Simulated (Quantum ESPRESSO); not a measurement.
# The valence band of TiS2 as photoemission sees it, part 3 of 11

Aim: the valence spectrum of TiS2 from He I to hard X-rays, and which orbitals make each feature.

Quantum ESPRESSO 7.5; DFT, PBE, plane waves, ultrasoft GBRV pseudopotentials, scalar-relativistic (the session's first sound run).

So far. Step 2 (The base run: self-consistent run): The run ends at a pressure of 0.55 GPa, with forces up to 0.13 eV/Å.

## 4. Projected DOS and spectra

projwfc.x splits the states by atom and shell, which the spectra need, since each shell has its own cross section.

Input file projwfc.in:

```
&projwfc
  prefix = 'pes'
  outdir = './tmp'
  filpdos = 'pes'
  ngauss = 0
  degauss = 0.00735
  DeltaE = 0.05
  Emin = -21.06
  Emax = 18.94
/
```

Started as:

```bash
$ OMP_NUM_THREADS=1 mpirun -n 4 projwfc.x -nk 4 -in projwfc.in > projwfc.out
```

The log of the run:

```text
[banner, memory and clock lines left out]
Program PROJWFC v.7.5 starts

          URL

     ./tmp/pes.save/

     IMPORTANT: XC functional enforced from input :
     Exchange-correlation= PBE
                           (   1   4   3   4   0   0   0)
     Any further DFT definition will be discarded
     Please, verify this is what you really want

     G-vector sticks info

     Check: negative core charge=   -0.000003

     negative rho (up, down):  4.842E-03 0.000E+00

     Gaussian broadening (read from input): ngauss,degauss=   0    0.007350

     Calling projwave ....

  Problem Sizes
  natomwfc =           54
  nbnd     =           58
  nkstot   =          138
  npwx     =         5361
  nkb      =          162

     Atomic states used for projection
     (read from pseudopotential files):

     state #   1: atom   1 (Ti ), wfc  1 (l=0 m= 1)
     state #   2: atom   1 (Ti ), wfc  2 (l=1 m= 1)
     state #   3: atom   1 (Ti ), wfc  2 (l=1 m= 2)
     state #   4: atom   1 (Ti ), wfc  2 (l=1 m= 3)
     state #   5: atom   1 (Ti ), wfc  3 (l=0 m= 1)
     state #   6: atom   1 (Ti ), wfc  4 (l=2 m= 1)
     state #   7: atom   1 (Ti ), wfc  4 (l=2 m= 2)
     state #   8: atom   1 (Ti ), wfc  4 (l=2 m= 3)
     state #   9: atom   1 (Ti ), wfc  4 (l=2 m= 4)
     state #  10: atom   1 (Ti ), wfc  4 (l=2 m= 5)
     state #  11: atom   2 (Ti ), wfc  1 (l=0 m= 1)
     state #  12: atom   2 (Ti ), wfc  2 (l=1 m= 1)
     state #  13: atom   2 (Ti ), wfc  2 (l=1 m= 2)
     state #  14: atom   2 (Ti ), wfc  2 (l=1 m= 3)
     state #  15: atom   2 (Ti ), wfc  3 (l=0 m= 1)
     state #  16: atom   2 (Ti ), wfc  4 (l=2 m= 1)
[...]
state #  23: atom   3 (Ti ), wfc  2 (l=1 m= 2)
     state #  24: atom   3 (Ti ), wfc  2 (l=1 m= 3)
     state #  25: atom   3 (Ti ), wfc  3 (l=0 m= 1)
     state #  26: atom   3 (Ti ), wfc  4 (l=2 m= 1)
     state #  27: atom   3 (Ti ), wfc  4 (l=2 m= 2)
     state #  28: atom   3 (Ti ), wfc  4 (l=2 m= 3)
     state #  29: atom   3 (Ti ), wfc  4 (l=2 m= 4)
     state #  30: atom   3 (Ti ), wfc  4 (l=2 m= 5)
     state #  31: atom   4 (S  ), wfc  1 (l=0 m= 1)
     state #  32: atom   4 (S  ), wfc  2 (l=1 m= 1)
     state #  33: atom   4 (S  ), wfc  2 (l=1 m= 2)
     state #  34: atom   4 (S  ), wfc  2 (l=1 m= 3)
     state #  35: atom   5 (S  ), wfc  1 (l=0 m= 1)
     state #  36: atom   5 (S  ), wfc  2 (l=1 m= 1)
     state #  37: atom   5 (S  ), wfc  2 (l=1 m= 2)
     state #  38: atom   5 (S  ), wfc  2 (l=1 m= 3)
     state #  39: atom   6 (S  ), wfc  1 (l=0 m= 1)
     state #  40: atom   6 (S  ), wfc  2 (l=1 m= 1)
     state #  41: atom   6 (S  ), wfc  2 (l=1 m= 2)
     state #  42: atom   6 (S  ), wfc  2 (l=1 m= 3)
     state #  43: atom   7 (S  ), wfc  1 (l=0 m= 1)
     state #  44: atom   7 (S  ), wfc  2 (l=1 m= 1)
     state #  45: atom   7 (S  ), wfc  2 (l=1 m= 2)
     state #  46: atom   7 (S  ), wfc  2 (l=1 m= 3)
     state #  47: atom   8 (S  ), wfc  1 (l=0 m= 1)
     state #  48: atom   8 (S  ), wfc  2 (l=1 m= 1)
     state #  49: atom   8 (S  ), wfc  2 (l=1 m= 2)
     state #  50: atom   8 (S  ), wfc  2 (l=1 m= 3)
     state #  51: atom   9 (S  ), wfc  1 (l=0 m= 1)
     state #  52: atom   9 (S  ), wfc  2 (l=1 m= 1)
     state #  53: atom   9 (S  ), wfc  2 (l=1 m= 2)
     state #  54: atom   9 (S  ), wfc  2 (l=1 m= 3)

 k =   0.0000000000  0.0000000000  0.0000000000
==== e(   1) =   -50.72119 eV ====
     psi = 0.979*[#  11]+0.007*[#  40]+0.007*[#  48]+0.003*[#  15]+0.002*[#  39]
          +0.002*[#  47]
    |psi|^2 = 1.000
==== e(   2) =   -50.72062 eV ====
     psi = 0.979*[#  21]+0.007*[#  32]+0.007*[#  52]+0.003*[#  25]+0.002*[#  31]
          +0.002*[#  51]
    |psi|^2 = 1.000
==== e(   3) =   -50.71935 eV ====
     psi = 0.979*[#   1]+0.007*[#  36]+0.007*[#  44]+0.003*[#   5]+0.002*[#  35]
          +0.002*[#  43]
    |psi|^2 = 1.000
==== e(   4) =   -26.95140 eV ====
     psi = 0.989*[#  12]+0.004*[#  39]+0.004*[#  47]
    |psi|^2 = 0.999
==== e(   5) =   -26.95109 eV ====
     psi = 0.989*[#  22]+0.004*[#  31]+0.004*[#  51]
    |psi|^2 = 0.999
==== e(   6) =   -26.94994 eV ====
     psi = 0.990*[#   2]+0.004*[#  35]+0.004*[#  43]
    |psi|^2 = 0.999
==== e(   7) =   -26.90247 eV ====
     psi = 0.498*[#  13]+0.498*[#  14]
    |psi|^2 = 0.999
==== e(   8) =   -26.90247 eV ====
     psi = 0.498*[#  13]+0.498*[#  14]
    |psi|^2 = 0.999
==== e(   9) =   -26.90142 eV ====
     psi = 0.498*[#  23]+0.498*[#  24]
    |psi|^2 = 0.999
==== e(  10) =   -26.90142 eV ====
     psi = 0.498*[#  23]+0.498*[#  24]
    |psi|^2 = 0.999
==== e(  11) =   -26.90082 eV ====
     psi = 0.498*[#   3]+0.498*[#   4]
    |psi|^2 = 0.999
==== e(  12) =   -26.90082 eV ====
     psi = 0.498*[#   3]+0.498*[#   4]
    |psi|^2 = 0.999
==== e(  13) =    -6.67697 eV ====
     psi = 0.140*[#  35]+0.136*[#   5]+0.135*[#  47]+0.130*[#  15]+0.117*[#  43]
          +0.111*[#  39]+0.075*[#  25]+0.071*[#  31]+0.071*[#  51]+0.003*[#   1]
          +0.003*[#  11]+0.002*[#  21]+0.001*[#  40]+0.001*[#  44]
    |psi|^2 = 1.000
==== e(  14) =    -6.55291 eV ====
     psi = 0.259*[#  25]+0.249*[#  51]+0.248*[#  31]+0.053*[#  35]+0.053*[#  47]
          +0.036*[#  15]+0.036*[#   5]+0.020*[#  39]+0.020*[#  43]+0.007*[#  21]
          +0.006*[#  32]+0.006*[#  52]+0.003*[#  40]+0.003*[#  44]
    |psi|^2 = 1.000
==== e(  15) =    -6.53397 eV ====
     psi = 0.181*[#  39]+0.176*[#  43]+0.167*[#  15]+0.162*[#   5]+0.143*[#  47]
          +0.137*[#  35]+0.006*[#  36]+0.007*[#  48]+0.005*[#  11]+0.004*[#   1]
          +0.003*[#  40]+0.003*[#  44]+0.002*[#  51]+0.002*[#  31]
    |psi|^2 = 1.000
==== e(  16) =    -5.41065 eV ====
     psi = 0.273*[#  43]+0.269*[#  39]+0.218*[#  35]+0.211*[#  47]+0.005*[#  36]
          +0.005*[#  48]+0.004*[#   2]+0.004*[#  12]+0.002*[#  51]+0.002*[#  32]
          +0.001*[#  52]
    |psi|^2 = 0.996
[...]
psi = 0.345*[#  31]+0.344*[#  51]+0.092*[#  47]+0.084*[#  35]+0.060*[#  39]
          +0.052*[#  43]+0.005*[#  22]+0.003*[#  40]+0.003*[#  44]+0.002*[#  32]
          +0.002*[#  52]+0.001*[#  12]+0.001*[#   2]
[...]
psi = 0.178*[#  35]+0.176*[#  47]+0.174*[#  43]+0.171*[#  39]+0.145*[#  31]
          +0.144*[#  51]+0.003*[#   2]+0.003*[#  12]+0.002*[#  22]
[...]
psi = 0.149*[#  36]+0.148*[#  48]+0.128*[#  44]+0.126*[#  40]+0.107*[#  32]
          +0.106*[#  52]+0.048*[#   6]+0.047*[#  16]+0.036*[#  26]+0.013*[#   5]
          +0.013*[#  15]+0.011*[#  39]+0.011*[#  43]+0.010*[#  25]+0.008*[#  35]
          +0.008*[#  47]+0.007*[#  31]+0.007*[#  51]+0.004*[#   1]+0.004*[#  11]
          +0.003*[#  21]
[...]
psi = 0.240*[#  32]+0.236*[#  52]+0.122*[#  26]+0.101*[#  48]+0.092*[#  36]
[...]
psi = 0.498*[#   3]+0.498*[#   4]
[...]
+0.003*[#  11]+0.002*[#  40]+0.002*[#  44]+0.001*[#  21]
[...]
+0.002*[#  48]+0.002*[#  40]+0.002*[#  44]
[...]
+0.003*[#  32]+0.003*[#  52]+0.003*[#  21]
[...]
+0.133*[#  51]+0.003*[#   2]+0.003*[#  12]+0.002*[#  22]
[...]
+0.011*[#  53]+0.011*[#  54]+0.006*[#  27]+0.006*[#  28]
[...]
+0.041*[#  53]+0.041*[#  54]
[...]
+0.041*[#  53]+0.041*[#  54]
[...]
+0.058*[#  37]+0.058*[#  38]
[...]
+0.058*[#  37]+0.058*[#  38]
[...]
+0.079*[#  53]+0.079*[#  54]
[...]
+0.001*[#  35]+0.001*[#  47]+0.001*[#  51]
[...]
+0.003*[#  47]+0.003*[#  35]+0.003*[#  43]
[...]
+0.006*[#  39]+0.004*[#  31]+0.004*[#  51]
[...]
psi = 0.003*[#  25]
[...]
+0.004*[#   6]+0.004*[#  16]+0.004*[#  26]
[...]
k =   0.0000000000  0.0000000000 -0.0948866161
[...]
psi = 0.988*[#  12]+0.004*[#  39]+0.004*[#  47]+0.001*[#  22]
[...]
psi = 0.988*[#  22]+0.004*[#  31]+0.004*[#  51]+0.001*[#  12]
[...]
psi = 0.990*[#   2]+0.004*[#  35]+0.004*[#  43]
[...]
psi = 0.498*[#  13]+0.498*[#  14]
[...]
psi = 0.498*[#  13]+0.498*[#  14]
[...]
psi = 0.498*[#  23]+0.498*[#  24]
[...]
psi = 0.498*[#  23]+0.498*[#  24]
[...]
+0.003*[#   1]+0.003*[#  11]+0.003*[#  21]
[...]
+0.001*[#  22]+0.001*[#  43]+0.001*[#  39]
[...]
+0.123*[#  42]+0.120*[#  49]+0.120*[#  50]
[...]
psi = 0.003*[#  15]+0.003*[#   5]+0.001*[#  47]+0.001*[#  35]
[...]
k =   0.0000000000  0.0641500299  0.0000000000
[...]
psi = 0.989*[#  12]+0.004*[#  39]+0.004*[#  47]
[...]
psi = 0.989*[#  22]+0.004*[#  31]+0.004*[#  51]
[...]
psi = 0.989*[#   2]+0.004*[#  35]+0.004*[#  43]
[...]
psi = 0.019*[#  25]+0.004*[#  51]+0.004*[#  31]
[...]
k =   0.0000000000  0.0641500299  0.0474433080
[...]
psi = 0.988*[#  12]+0.004*[#  39]+0.004*[#  47]+0.001*[#  22]
[...]
psi = 0.989*[#  22]+0.004*[#  31]+0.004*[#  51]+0.001*[#  12]
[...]
psi = 0.989*[#   2]+0.004*[#  35]+0.004*[#  43]
[...]
psi = 0.498*[#  23]+0.498*[#  24]
[...]
psi = 0.498*[#   3]+0.498*[#   4]
[...]
psi = 0.005*[#  25]+0.001*[#  31]+0.001*[#  51]
[...]
+0.001*[#  46]+0.001*[#  53]+0.001*[#  54]
[...]
+0.003*[#   6]+0.003*[#  16]+0.003*[#  26]
[...]
psi = 0.002*[#  15]+0.002*[#   5]+0.001*[#   6]+0.001*[#  16]
[...]
k =   0.0000000000  0.0641500299 -0.0948866161
[...]
psi = 0.988*[#  12]+0.004*[#  39]+0.004*[#  47]+0.001*[#  22]
[...]
psi = 0.988*[#  22]+0.004*[#  31]+0.004*[#  51]+0.001*[#  12]
[...]
psi = 0.989*[#   2]+0.004*[#  35]+0.004*[#  43]
[...]
psi = 0.498*[#  13]+0.498*[#  14]
[...]
psi = 0.498*[#  23]+0.498*[#  24]
[...]
psi = 0.498*[#   3]+0.498*[#   4]
[...]
psi = 0.498*[#  13]+0.498*[#  14]
[...]
psi = 0.498*[#  23]+0.498*[#  24]
[...]
psi = 0.498*[#   3]+0.498*[#   4]
[...]
+0.003*[#   1]+0.003*[#  11]+0.003*[#  21]
[...]
+0.003*[#  21]
[...]
[... cut ...]
]+0.088*[#  28]+0.084*[#  17]
[...]
+0.001*[#  47]
[...]
+0.001*[#  49]+0.001*[#  50]
[...]
+0.001*[#  51]+0.001*[#  26]
[...]
+0.002*[#  11]
[...]
+0.001*[#   1]+0.001*[#  11]+0.001*[#  31]+0.001*[#  51]
[...]
k =  -0.2222222222 -0.4490502093  0.0474433080
[...]
+0.002*[#  15]
[...]
+0.002*[#  25]
[...]
+0.002*[#   5]
[...]
+0.001*[#  49]+0.001*[#  50]+0.001*[#  40]+0.001*[#  48]
[...]
+0.001*[#  53]+0.001*[#  54]+0.001*[#  32]+0.001*[#  52]
[...]
+0.001*[#  45]+0.001*[#  46]+0.001*[#  36]+0.001*[#  44]
[...]
+0.002*[#  49]+0.002*[#  50]
[...]
+0.002*[#  53]+0.002*[#  54]
[...]
+0.002*[#  45]+0.002*[#  46]
[...]
+0.002*[#  46]+0.001*[#  41]+0.001*[#  42]
[...]
+0.001*[#   9]+0.001*[#  10]+0.001*[#  19]+0.001*[#  20]
[...]
+0.001*[#  14]+0.001*[#  23]+0.001*[#  24]
[...]
+0.004*[#  20]+0.003*[#  29]+0.003*[#  30]
[...]
+0.001*[#  40]+0.001*[#  44]+0.001*[#  48]+0.001*[#  52]
[...]
+0.004*[#  10]+0.004*[#  19]+0.004*[#  20]
[...]
+0.002*[#  31]+0.002*[#  51]+0.001*[#  16]
[...]
+0.001*[#  14]
    |psi|^2 = 0.984
==== e(  23) =     2.76882 eV ====
     psi = 0.083*[#  33]+0.083*[#  34]+0.082*[#  53]+0.082*[#  54]+0.048*[#  41]
[...]
+0.001*[#  15]+0.001*[#  22]
    |psi|^2 = 0.981
==== e(  24) =     2.92451 eV ====
     psi = 0.066*[#  41]+0.066*[#  42]+0.065*[#  45]+0.065*[#  46]+0.059*[#  49]
[...]
+0.001*[#  13]+0.001*[#  14]
    |psi|^2 = 0.979
==== e(  25) =     3.80928 eV ====
     psi = 0.116*[#  37]+0.116*[#  38]+0.108*[#  49]+0.108*[#  50]+0.076*[#  45]
[...]
+0.001*[#  13]+0.001*[#  14]+0.001*[#  53]+0.001*[#  54]
    |psi|^2 = 0.979
==== e(  26) =     3.83059 eV ====
     psi = 0.121*[#  53]+0.121*[#  54]+0.120*[#  33]+0.120*[#  34]+0.045*[#  41]
[...]
+0.001*[#  20]+0.001*[#   9]+0.001*[#  10]+0.001*[#  21]
    |psi|^2 = 0.979
==== e(  27) =     3.90748 eV ====
     psi = 0.062*[#  49]+0.062*[#  50]+0.060*[#  41]+0.060*[#  42]+0.060*[#  53]
[...]
+0.002*[#  30]
    |psi|^2 = 0.980
==== e(  28) =     3.98046 eV ====
     psi = 0.136*[#  44]+0.135*[#  40]+0.132*[#  36]+0.131*[#  48]+0.101*[#  32]
[...]
+0.001*[#  49]+0.001*[#  50]
    |psi|^2 = 0.986
==== e(  29) =     4.22289 eV ====
     psi = 0.068*[#  45]+0.068*[#  46]+0.067*[#  41]+0.067*[#  42]+0.053*[#  37]
[...]
+0.036*[#  18]+0.030*[#  27]+0.030*[#  28]+0.016*[#  32]+0.014*[#  52]
          +0.013*[#  40]+0.013*[#  44]+0.012*[#  48]+0.011*[#  36]+0.003*[#  26]
          +0.002*[#  16]+0.002*[#   6]+0.002*[#  35]+0.002*[#  47]+0.001*[#  29]
          +0.001*[#  30]+0.002*[#  31]+0.001*[#  39]+0.001*[#  43]+0.001*[#  51]

    |psi|^2 = 0.983
==== e(  30) =     4.23974 eV ====
     psi = 0.121*[#  52]+0.118*[#  32]+0.101*[#  40]+0.098*[#  44]+0.074*[#  36]
          +0.074*[#  48]+0.018*[#  49]+0.018*[#  50]+0.017*[#  37]+0.017*[#  38]
          +0.016*[#  17]+0.016*[#  18]+0.015*[#  27]+0.015*[#  28]+0.015*[#   7]
          +0.015*[#   8]+0.015*[#  29]+0.015*[#  30]+0.013*[#  26]+0.013*[#  33]
          +0.013*[#  34]+0.012*[#  53]+0.012*[#  54]+0.010*[#   9]+0.010*[#  10]
          +0.010*[#  19]+0
```

Elapsed: 5.9 s, on 4 MPI ranks of Arm Neoverse V1, shared host.

Numbers from this step:

```yaml
zero_of_energy: Fermi level
share_of_occupied_states_in_no_projected_shell: 0.0112 of the occupied states in the window
dos_at_the_fermi_level: 0.4921 states/eV/cell
```

The DOS has structure finer than the step of the table below, so its rows give means over 1 eV, whole bins alone (the curve runs from -15.3 to 7.28 eV). Peaks (eV: height): total -11.9: 22.9, -4.1: 13.6, -2.7: 26.8, 1.5: 20.4; S 3p -4.1: 10.9, -2.7: 17.6, -1.5: 8.65, 3.5: 4.42; Ti 3d -2.7: 8.44, 0.7: 8.21, 1.5: 17.2, 3.5: 6.68; S 3s -11.9: 21.2; Ti 4s -13.3: 0.601, -4.4: 0.501, 1.8: 0.220, 7.2: 1.14.

* holds the states left over by the projection beside any projected weight of its own. The DOS by E, zero at the Fermi level; means over each step; values in states/eV/cell:

| E (eV) | total | S 3p | Ti 3d | S 3s | Ti 4s | Ti 4p* |
| --- | --- | --- | --- | --- | --- | --- |
| -14 | 0.117 | 0.00151 | 4.0e-5 | 0.0764 | 0.0387 | 8.6e-5 |
| -13 | 2.31 | 0.0675 | 0.00907 | 1.68 | 0.538 | 0.00983 |
| -12 | 9.57 | 0.142 | 0.387 | 8.74 | 0.240 | 0.0585 |
| -11 | 4.0e-5 | 0 | 0 | 3.8e-5 | 0 | 0 |
| -10 | 0 | 0 | 0 | 0 | 0 | 0 |
| -9 | 0 | 0 | 0 | 0 | 0 | 0 |
| -8 | 0 | 0 | 0 | 0 | 0 | 0 |
| -7 | 0 | 0 | 0 | 0 | 0 | 0 |
| -6 | 5.6e-5 | 4.0e-5 | 0 | 0 | 8.0e-6 | 0 |
| -5 | 2.74 | 2.00 | 0.354 | 0.0618 | 0.293 | 0.0352 |
| -4 | 8.72 | 6.75 | 1.21 | 0.248 | 0.328 | 0.176 |
| -3 | 11.5 | 7.90 | 3.14 | 0.130 | 0.122 | 0.201 |
| -2 | 7.46 | 6.00 | 1.12 | 0.138 | 0.0642 | 0.142 |
| -1 | 5.00 | 4.24 | 0.616 | 0.0439 | 0.0114 | 0.0899 |
| 0 | 2.24 | 0.737 | 1.35 | 0.0222 | 0.0179 | 0.113 |
| 1 | 8.30 | 1.31 | 6.61 | 0.0344 | 0.0371 | 0.308 |
| 2 | 8.03 | 1.02 | 6.80 | 0.0112 | 0.0635 | 0.138 |
| 3 | 7.17 | 2.38 | 4.28 | 0.129 | 0.00742 | 0.377 |
| 4 | 4.83 | 1.61 | 2.92 | 0.128 | 0.0185 | 0.159 |
| 5 | 0 | 0 | 0 | 0 | 0 | 5.2e-6 |
| 6 | 0.789 | 0.0229 | 0.0123 | 0.00505 | 0.0378 | 0.711 |

Sums over each group's atoms; a table of it gives point samples, which can step over narrow peaks. The DOS of the group by E, zero at the Fermi level; values in states/eV:

| E (eV) | S: S 3p | Ti: Ti 3d | S: S 3s | Ti: Ti 4s |
| --- | --- | --- | --- | --- |
| -14 | 0 | 0 | 1.4e-4 | 7.4e-5 |
| -13 | 0.0689 | 0.00520 | 1.63 | 0.562 |
| -12 | 0.223 | 0.804 | 16.3 | 0.272 |
| -11 | 0 | 0 | 0 | 0 |
| -10 | 0 | 0 | 0 | 0 |
| -9 | 0 | 0 | 0 | 0 |
| -8 | 0 | 0 | 0 | 0 |
| -7 | 0 | 0 | 0 | 0 |
| -6 | 0 | 0 | 0 | 0 |
| -5 | 2.21 | 0.387 | 0.0557 | 0.379 |
| -4 | 8.70 | 1.43 | 0.266 | 0.292 |
| -3 | 7.23 | 2.65 | 0.110 | 0.117 |
| -2 | 5.78 | 0.944 | 0.129 | 0.0686 |
| -1 | 3.92 | 0.593 | 0.0383 | 0.00961 |
| 0 | 0.261 | 0.504 | 0.00744 | 0.00566 |
| 1 | 0.943 | 4.70 | 0.0141 | 0.0259 |
| 2 | 0.862 | 5.10 | 0.00903 | 0.0680 |
| 3 | 2.82 | 5.67 | 0.196 | 0.0118 |
| 4 | 1.26 | 2.62 | 0.149 | 0.0236 |
| 5 | 0 | 0 | 0 | 0 |
| 6 | 0.0207 | 0.0101 | 0.00422 | 0.0344 |
| 7 | 0.320 | 0.102 | 0.0869 | 0.833 |

This run's widths, added to any smearing of the DOS itself: Gaussian 0.6 eV, Lorentzian 0.2 eV plus 0.03 an eV of depth. Table of intensity by binding energy, zero at the Fermi level; values in % of the maximum within 13 eV:

| binding energy (eV) | 21.2 eV | 100 eV | 250 eV | 1486.7 eV | 8047.8 eV |
| --- | --- | --- | --- | --- | --- |
| -1 | 1.28 | 1.16 | 1.30 | 0.478 | 0.175 |
| 0 | 7.12 | 5.99 | 6.85 | 2.22 | 0.496 |
| 1 | 41.6 | 34.1 | 39.6 | 12.8 | 2.57 |
| 2 | 64.9 | 56.9 | 63.2 | 20.3 | 4.92 |
| 3 | 86.0 | 85.1 | 85.9 | 24.8 | 5.85 |
| 4 | 65.1 | 56.3 | 64.3 | 22.6 | 7.32 |
| 5 | 23.8 | 20.6 | 23.7 | 8.85 | 3.49 |
| 6 | 2.85 | 2.68 | 3.08 | 1.37 | 0.719 |
| 7 | 1.11 | 1.24 | 1.48 | 0.925 | 0.672 |
| 8 | 0.632 | 0.962 | 1.23 | 1.07 | 0.926 |
| 9 | 0.416 | 1.07 | 1.48 | 1.65 | 1.56 |
| 10 | 0.296 | 1.84 | 2.69 | 3.50 | 3.43 |
| 11 | - | 7.13 | 10.7 | 14.9 | 14.9 |
| 12 | - | 46.3 | 70.2 | 99.1 | 99.1 |
| 13 | - | 14.9 | 23.3 | 33.4 | 33.7 |
| 14 | - | 3.22 | 5.00 | 7.10 | 7.18 |
| 15 | - | 1.04 | 1.58 | 2.15 | 2.15 |

Maxima picked by a test of local sharpness, so broad peaks and shoulders can be missing; peaks within 0.45 eV of a curve's cut are left out. Valence peaks, by row:

| photon energy (eV) | binding energy (eV) | height (% of the maximum within 13 eV) | main shell | its share (%) |
| --- | --- | --- | --- | --- |
| 21.2 | 4.048 | 65.56 | S 3p | 84.51 |
| 21.2 | 2.748 | 100 | S 3p | 73.05 |
| 100 | 12.05 | 46.7 | S 3s | 87.75 |
| 100 | 4.048 | 56.55 | S 3p | 62.93 |
| 100 | 2.748 | 100 | Ti 3d | 51.83 |
| 250 | 12.05 | 70.82 | S 3s | 93.69 |
| 250 | 4.048 | 64.64 | S 3p | 76.8 |
| 250 | 2.748 | 100 | S 3p | 65.46 |
| 1487 | 12.05 | 100 | S 3s | 98.55 |
| 1487 | 4.048 | 22.77 | S 3p | 76.09 |
| 1487 | 2.698 | 28.44 | S 3p | 80.38 |
| 8048 | 12.05 | 100 | S 3s | 98.79 |
| 8048 | 4.048 | 7.335 | S 3s | 45.86 |
| 8048 | 2.698 | 6.462 | S 3p | 50.79 |

The intensity has structure finer than the step of the table below, so its rows give means over 1 eV, whole bins alone (the curve runs from -15.3 to 1.38 eV). Peaks (eV: height): Ti L-alpha -2.7: 99.6; S K-beta -2.7: 100.0; S K-beta, E along x -2.7: 102; S K-beta, E along y -2.7: 102; S K-beta, E along z -2.7: 96.7.

Shapes are the site's partial DOS without matrix elements, which overweights lines from ligand s bands. Table of intensity by emission energy less the core level's binding energy, zero at the Fermi level; means over each step; values in % of the unpolarised maximum:

| emission energy less the core level's binding energy (eV) | Ti L-alpha | S K-beta | S K-beta, E along x | S K-beta, E along y | S K-beta, E along z | S L2,3 |
| --- | --- | --- | --- | --- | --- | --- |
| -14 | 0.345 | 0.558 | 0.507 | 0.507 | 0.660 | 4.47 |
| -13 | 1.49 | 1.19 | 1.04 | 1.04 | 1.48 | 23.8 |
| -12 | 6.61 | 1.61 | 1.36 | 1.36 | 2.09 | 72.4 |
| -11 | 1.44 | 0.957 | 0.883 | 0.883 | 1.11 | 10.0 |
| -10 | 0.440 | 0.946 | 0.943 | 0.943 | 0.952 | 1.92 |
| -9 | 0.362 | 1.24 | 1.27 | 1.27 | 1.20 | 0.843 |
| -8 | 0.440 | 1.84 | 1.90 | 1.90 | 1.73 | 0.481 |
| -7 | 0.690 | 3.19 | 3.34 | 3.34 | 2.87 | 0.321 |
| -6 | 1.66 | 7.80 | 8.49 | 8.49 | 6.42 | 0.262 |
| -5 | 11.4 | 33.6 | 36.9 | 36.9 | 27.1 | 0.916 |
| -4 | 30.2 | 71.3 | 74.1 | 74.1 | 65.7 | 2.57 |
| -3 | 66.7 | 86.3 | 86.3 | 86.3 | 86.3 | 1.70 |
| -2 | 37.2 | 80.3 | 77.6 | 77.6 | 85.7 | 1.61 |
| -1 | 16.9 | 52.5 | 46.8 | 46.8 | 64.1 | 0.600 |
| 0 | 3.62 | 14.9 | 13.0 | 13.0 | 18.5 | 0.105 |

(Continued in part 4 of 11.)

[Logs are printed without paths, hosts, clocks, repeated set-up lines and the standing remarks that a program may print on its own settings, such as how far it seeks lower states.]

[Hosts, paths, dates, database ids (printed as entryN), source tags and the programs' standing remarks are cut or masked in the printed files.]

[Maps of the electrostatic potential energy from the unnamed code leave out the sawtooth potential of an applied field or a dipole correction, so their vacuum need not be flat; work functions include it.]

[Peak lists hold at most the 14 tallest peaks of each spectrum; further lines can be left out.]
